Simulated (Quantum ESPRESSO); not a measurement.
## Hf (Hafnium): functionals and potentials for phonons

Aim: how far do the phonons of Hf (Hafnium) hang on the functional and the potentials?

Method: DFT LDA, scalar-relativistic, plane waves, PseudoDojo norm-conserving pseudopotentials, in Quantum ESPRESSO 7.5.

### Step 1. Starting point

Symmetry: P6_3/mmc, No. 194, hexagonal system. Conventional cell: a = 3.197 Å, b = 3.197 Å, c = 5.058 Å, α = 90.00°, β = 90.00°, γ = 120.00°. Hf has 12 Hf at 3.13 to 3.20 Å nearest.

### Step 2. A first look

Before anything dear is run, a loose run with smearing shows whether this is a metal and how far the cell is from rest.

probe.in

```
&CONTROL
  calculation = 'scf'
  prefix      = 'x'
  outdir      = './tmp'
  pseudo_dir  = './pseudo'
  tprnfor     = .true.
  tstress     = .true.
  verbosity   = 'high'
/
&SYSTEM
  ibrav       = 0
  nat         = 2
  ntyp        = 1
  ecutwfc     = 58.0
  occupations = 'smearing'
  smearing    = 'gaussian'
  degauss     = 0.01
/
&ELECTRONS
  conv_thr         = 1.0d-07
  mixing_beta      = 0.7
  electron_maxstep = 100
/
ATOMIC_SPECIES
 Hf    178.4900  Hf.upf
CELL_PARAMETERS angstrom
     3.196700000    0.000000000    0.000000000
    -1.598350000    2.768423408    0.000000000
     0.000000000    0.000000000    5.057800000
ATOMIC_POSITIONS crystal
 Hf     0.333333333   0.666666667   0.250000000
 Hf     0.666666667   0.333333333   0.750000000
K_POINTS automatic
 6 6 4 0 0 0
```

Command:

```sh
OMP_NUM_THREADS=1 mpirun -n 4 pw.x -nk 4 -in probe.in > probe.out
```

What it wrote:

```text
[banners, grids, parts of the stress and lines that vanish by symmetry left out]
Program PWSCF v.7.5
     Message from routine setup:
     using ibrav=0 with symmetry is DISCOURAGED, use correct ibrav instead
[...]
kinetic-energy cutoff     =      58.0000  Ry
     charge density cutoff     =     232.0000  Ry
     scf convergence threshold =      1.0E-07
[...]
Exchange-correlation= SLA  PW   NOGX NOGC
                           (   1   4   0   0   0   0   0)
[...]
24 Sym. Ops., with inversion, found (12 have fractional translation)
[...]
(     0          1          0      )
                  (     0          0          1      )
[...]
(  0.0000000  1.0000000  0.0000000 )
                  (  0.0000000  0.0000000  1.0000000 )
[...]
(     0         -1          0      )       ( -0.0000000 )
[...]
(  0.0000000  0.0000000  1.0000000 )
[...]
(    -1          0          0      )
                  (     0          0          1      )
[...]
( -0.8660254 -0.5000000  0.0000000 )
                  (  0.0000000  0.0000000  1.0000000 )
[...]
number of k points=    21  Gaussian smearing, width (Ry)=  0.0100
[...]
End of self-consistent calculation
[...]
the Fermi energy is    14.3076 ev
!    total energy              =    -225.77989458 Ry
[...]
convergence has been achieved in   5 iterations
[...]
atom    1 type  1   force =    -0.00000000   -0.00000000    0.00000000
     atom    2 type  1   force =     0.00000000    0.00000000    0.00000000
[...]
Total force =     0.000000     Total SCF correction =     0.000000
[...]
total   stress  (Ry/bohr**3)                   (kbar)     P=      -85.94
[...]
XML data file, charge density, pseudopotentials, collected wavefunctions

   JOB DONE.
```

Run time: 10 s. Hardware: 4 MPI ranks of Intel Xeon at 2.70GHz, shared host; 23 s of CPU time.

Numbers from this step:

```yaml
volume_per_atom: 22.38 Å³
pressure: -8.594 GPa
gap_on_the_k_mesh: 0 eV
```

No gap opens on this mesh, so smearing is kept; the start stands at -8.6 GPa.

### Step 3. Relaxation

The relaxation runs at a cutoff a fifth above that of the response, since stress converges more slowly with the basis than frequencies do. Forces and stress are brought to rest with tight thresholds.

relax.in

```
&CONTROL
  calculation   = 'vc-relax'
  prefix        = 'x'
  outdir        = './tmp'
  pseudo_dir    = './pseudo'
  tprnfor       = .true.
  tstress       = .true.
  forc_conv_thr = 2.0d-05
  etot_conv_thr = 1.0d-07
  nstep         = 40
/
&SYSTEM
  ibrav       = 0
  nat         = 2
  ntyp        = 1
  ecutwfc     = 70
  occupations = 'smearing'
  smearing    = 'mv'
  degauss     = 0.02
/
&ELECTRONS
  conv_thr         = 1.0d-11
  mixing_beta      = 0.7
  electron_maxstep = 100
/
&IONS
/
&CELL
  press_conv_thr = 0.2
/
ATOMIC_SPECIES
 Hf    178.4900  Hf.upf
CELL_PARAMETERS angstrom
     3.196700000    0.000000000    0.000000000
    -1.598350000    2.768423408    0.000000000
     0.000000000    0.000000000    5.057800000
ATOMIC_POSITIONS crystal
 Hf     0.333333333   0.666666667   0.250000000
 Hf     0.666666667   0.333333333   0.750000000
K_POINTS automatic
 15 15 8 0 0 0
```

Command:

```sh
OMP_NUM_THREADS=1 mpirun -n 4 pw.x -nk 4 -in relax.in > relax.out
```

What it wrote:

```text
[banners, grids, parts of the stress and lines that vanish by symmetry left out]
[banner, memory and clock lines left out]
Program PWSCF v.7.5

[...]
kinetic-energy cutoff     =      70.0000  Ry
     charge density cutoff     =     280.0000  Ry
     scf convergence threshold =      1.0E-11
[...]
energy convergence thresh.=      1.0E-07
     force convergence thresh. =      2.0E-05
     press convergence thresh. =      2.0E-01
     Exchange-correlation= SLA  PW   NOGX NOGC
                           (   1   4   0   0   0   0   0)
[...]
24 Sym. Ops., with inversion, found (12 have fractional translation)
[...]
number of k points=   135  Marzari-Vanderbilt smearing, width (Ry)=  0.0200
[...]
End of self-consistent calculation
[...]
the Fermi energy is    14.2521 ev
!    total energy              =    -225.78134658 Ry
[...]
convergence has been achieved in   8 iterations
[...]
atom    1 type  1   force =     0.00000000    0.00000000    0.00000000
     atom    2 type  1   force =     0.00000000    0.00000000    0.00000000
     Total force =     0.000000     Total SCF correction =     0.000000
[...]
total   stress  (Ry/bohr**3)                   (kbar)     P=      -87.83
[...]
number of bfgs steps    =   0
[...]
CELL_PARAMETERS (angstrom)
[...]
ATOMIC_POSITIONS (crystal)
Hf               0.3333333330        0.6666666670        0.2500000000
Hf               0.6666666670        0.3333333330        0.7500000000
[...]
New effective cutoffs (rho, wfc):  288.55   72.19
[...]
End of self-consistent calculation
[...]
the Fermi energy is    15.0129 ev
!    total energy              =    -225.78737796 Ry
[...]
convergence has been achieved in   6 iterations
[...]
atom    1 type  1   force =     0.00000000    0.00000000   -0.00000000
     atom    2 type  1   force =     0.00000000   -0.00000000    0.00000000
     Total force =     0.000000     Total SCF correction =     0.000000
[...]
total   stress  (Ry/bohr**3)                   (kbar)     P=      -43.76
[...]
number of bfgs steps    =   1
[...]
CELL_PARAMETERS (angstrom)
[...]
ATOMIC_POSITIONS (crystal)
Hf               0.3333333330        0.6666666670        0.2500000000
Hf               0.6666666670        0.3333333330        0.7500000000
[...]
New effective cutoffs (rho, wfc):  296.96   74.30
[...]
End of self-consistent calculation
[...]
the Fermi energy is    15.7643 ev
!    total energy              =    -225.78903310 Ry
[...]
convergence has been achieved in   8 iterations
[...]
atom    1 type  1   force =    -0.00000000    0.00000000   -0.00000000
     atom    2 type  1   force =     0.00000000   -0.00000000    0.00000000
     Total force =     0.000000     Total SCF correction =     0.000000
[...]
total   stress  (Ry/bohr**3)                   (kbar)     P=        5.09
[...]
number of bfgs steps    =   2
[...]
CELL_PARAMETERS (angstrom)
[...]
ATOMIC_POSITIONS (crystal)
[...]
New effective cutoffs (rho, wfc):  296.02   74.05
[...]
End of self-consistent calculation
[...]
the Fermi energy is    15.6862 ev
!    total energy              =    -225.78905431 Ry
[...]
total   stress  (Ry/bohr**3)                   (kbar)     P=       -0.11
[...]
number of bfgs steps    =   4
[...]
CELL_PARAMETERS (angstrom)
[...]
ATOMIC_POSITIONS (crystal)
[...]
New effective cutoffs (rho, wfc):  295.98   74.04
[...]
the Fermi energy is    15.6892 ev
!    total energy              =    -225.78905578 Ry
[...]
convergence has been achieved in   4 iterations
[...]
atom    1 type  1   force =    -0.00000000    0.00000000   -0.00000000
     atom    2 type  1   force =     0.00000000   -0.00000000    0.00000000
     Total force =     0.000000     Total SCF correction =     0.000000
[...]
total   stress  (Ry/bohr**3)                   (kbar)     P=       -0.06
[...]
number of bfgs steps    =   5
[...]
CELL_PARAMETERS (angstrom)
[...]
ATOMIC_POSITIONS (crystal)
[...]
New effective cutoffs (rho, wfc):  295.94   74.07
[...]
the Fermi energy is    15.6901 ev
!    total energy              =    -225.78905627 Ry
[...]
convergence has been achieved in   5 iterations
[...]
atom    1 type  1   force =     0.00000000    0.00000000   -0.00000000
     atom    2 type  1   force =    -0.00000000   -0.00000000    0.00000000
     Total force =     0.000000     Total SCF correction =     0.000000
[...]
total   stress  (Ry/bohr**3)                   (kbar)     P=       -0.01
[...]
number of bfgs steps    =   6
[...]
CELL_PARAMETERS (angstrom)
[...]
ATOMIC_POSITIONS (crystal)
[...]
New effective cutoffs (rho, wfc):  295.92   74.08
[...]
End of self-consistent calculation
[...]
the Fermi energy is    15.6903 ev
!    total energy              =    -225.78905629 Ry
[...]
convergence has been achieved in   4 iterations
[...]
atom    1 type  1   force =     0.00000000    0.00000000   -0.00000000
     atom    2 type  1   force =    -0.00000000   -0.00000000    0.00000000
     Total force =     0.000000     Total SCF correction =     0.000000
[...]
total   stress  (Ry/bohr**3)                   (kbar)     P=        0.00
[...]
bfgs converged in   8 scf cycles and   7 bfgs steps
[...]
End of BFGS Geometry Optimization
     Final enthalpy           =    -225.7890562909 Ry
     File ./tmp/x.bfgs deleted, as requested
[...]
CELL_PARAMETERS (angstrom)
[...]
ATOMIC_POSITIONS (crystal)
Hf               0.3333333330        0.6666666670        0.2500000000
Hf               0.6666666670        0.3333333330        0.7500000000
[...]
Final scf calculation at the relaxed structure.
[...]
kinetic-energy cutoff     =      70.0000  Ry
     charge density cutoff     =     280.0000  Ry
     scf convergence threshold =      1.0E-13
[...]
press convergence thresh. =      2.0E-01
     Exchange-correlation= SLA  PW   NOGX NOGC
                           (   1   4   0   0   0   0   0)
[...]
24 Sym. Ops., with inversion, found (12 have fractional translation)
[...]
number of k points=   135  Marzari-Vanderbilt smearing, width (Ry)=  0.0200
[...]
c_bands:  1 eigenvalues not converged
     c_bands:  1 eigenvalues not converged
     c_bands:  1 eigenvalues not converged
     c_bands:  1 eigenvalues not converged
     c_bands:  1 eigenvalues not converged
     c_bands:  1 eigenvalues not converged
[...]
End of self-consistent calculation
[...]
the Fermi energy is    15.6903 ev
!    total energy              =    -225.78904022 Ry
[...]
convergence has been achieved in   9 iterations
[...]
atom    1 type  1   force =     0.00000000    0.00000000   -0.00000000
     atom    2 type  1   force =    -0.00000000   -0.00000000    0.00000000
     Total force =     0.000000     Total SCF correction =     0.000000
[...]
total   stress  (Ry/bohr**3)                   (kbar)     P=       -0.05
[...]
XML data file, charge density, pseudopotentials, collected wavefunctions
```

It took 5.2 min on 4 MPI ranks; 20 min of CPU time.

The steps of the relaxation:

| step | energy less that of the first step (eV) | largest force (eV/Å) | pressure (GPa) | volume (Å³) |
| --- | --- | --- | --- | --- |
| 1 | 0.0000 | 0.0000 | -8.78 | 44.76 |
| 2 | -0.0821 | 0.0000 | -4.38 | 42.79 |
| 3 | -0.1046 | 0.0000 | 0.51 | 40.99 |
| 4 | -0.1049 | 0.0000 | -0.03 | 41.17 |
| 5 | -0.1049 | 0.0000 | -0.01 | 41.17 |
| 6 | -0.1049 | 0.0000 | -0.01 | 41.16 |
| 7 | -0.1049 | 0.0000 | 0.00 | 41.16 |
| 8 | -0.1049 | 0.0000 | 0.00 | 41.16 |
| 9 | -0.1047 | 0.0000 | -0.01 | 41.16 |

| conventional cell, symmetrised | before | after | change |
| --- | --- | --- | --- |
| a (Å) | 3.197 | 3.107 | -2.8 % |
| b (Å) | 3.197 | 3.107 | -2.8 % |
| c (Å) | 5.058 | 4.922 | -2.7 % |
| volume (Å³/atom) | 22.38 | 20.58 | -8.0 % |

The relaxed structure:

```
CELL_PARAMETERS angstrom
3.10742 0.00000 0.00000
-1.55371 2.69111 0.00000
0.00000 0.00000 4.92199
ATOMIC_POSITIONS crystal
Hf 0.33333 0.66667 0.25000
Hf 0.66667 0.33333 0.75000
```

The last row of the table of steps is pw.x's closing run on a basis chosen anew for the final cell, so its energy can jump.

Numbers from this step:

```yaml
volume_per_atom: 20.58 Å³
pressure: -0.005 GPa
```

The volume changes by -8.0 % from the cell with which this run began.

### Step 4. Ground state

The response is built on this ground state, so it is converged far tighter than an energy would need. Smearing stays on, as the first look found no gap above 0.3 eV.

scf.in

```
&CONTROL
  calculation = 'scf'
  prefix      = 'x'
  outdir      = './tmp'
  pseudo_dir  = './pseudo'
  tprnfor     = .true.
  tstress     = .true.
/
&SYSTEM
  ibrav       = 0
  nat         = 2
  ntyp        = 1
  ecutwfc     = 58.0
  occupations = 'smearing'
  smearing    = 'mv'
  degauss     = 0.02
/
&ELECTRONS
  conv_thr         = 1.0d-12
  mixing_beta      = 0.7
  electron_maxstep = 100
/
ATOMIC_SPECIES
 Hf    178.4900  Hf.upf
CELL_PARAMETERS angstrom
     3.107421206    0.000000000    0.000000000
    -1.553710603    2.691105705    0.000000000
     0.000000000    0.000000000    4.921992016
ATOMIC_POSITIONS crystal
 Hf     0.333333333   0.666666667   0.250000000
 Hf     0.666666667   0.333333333   0.750000000
K_POINTS automatic
 15 15 8 0 0 0
```

Command:

```sh
OMP_NUM_THREADS=1 mpirun -n 4 pw.x -nk 4 -in scf.in > scf.out
```

What it wrote:

```text
[banners, grids, parts of the stress and lines that vanish by symmetry left out]
[banner, memory and clock lines left out]
Program PWSCF v.7.5

[...]
kinetic-energy cutoff     =      58.0000  Ry
     charge density cutoff     =     232.0000  Ry
     scf convergence threshold =      1.0E-12
[...]
Exchange-correlation= SLA  PW   NOGX NOGC
                           (   1   4   0   0   0   0   0)
[...]
24 Sym. Ops., with inversion, found (12 have fractional translation)
[...]
number of k points=   135  Marzari-Vanderbilt smearing, width (Ry)=  0.0200
[...]
End of self-consistent calculation
[...]
the Fermi energy is    15.6903 ev
!    total energy              =    -225.78897308 Ry
[...]
convergence has been achieved in   8 iterations
[...]
atom    1 type  1   force =     0.00000000    0.00000000    0.00000000
     atom    2 type  1   force =     0.00000000   -0.00000000    0.00000000
     Total force =     0.000000     Total SCF correction =     0.000000
[...]
total   stress  (Ry/bohr**3)                   (kbar)     P=       -0.05
[...]
XML data file, charge density, pseudopotentials, collected wavefunctions
```

Wall time 32 s (4 MPI ranks); 2.1 min of CPU time.

The cell stands at -0.005 GPa, close enough for phonons.

[end of part 1 of 4]

[Host names and launcher messages were left out of these logs when they were recorded.]

[Logs are printed without paths, hosts, clocks, repeated set-up lines and the standing remarks that a program may print on its own settings, such as how far it seeks lower states.]

[Hosts, paths, dates, database ids (printed as entryN), source tags and the programs' standing remarks are cut or masked in the printed files.]
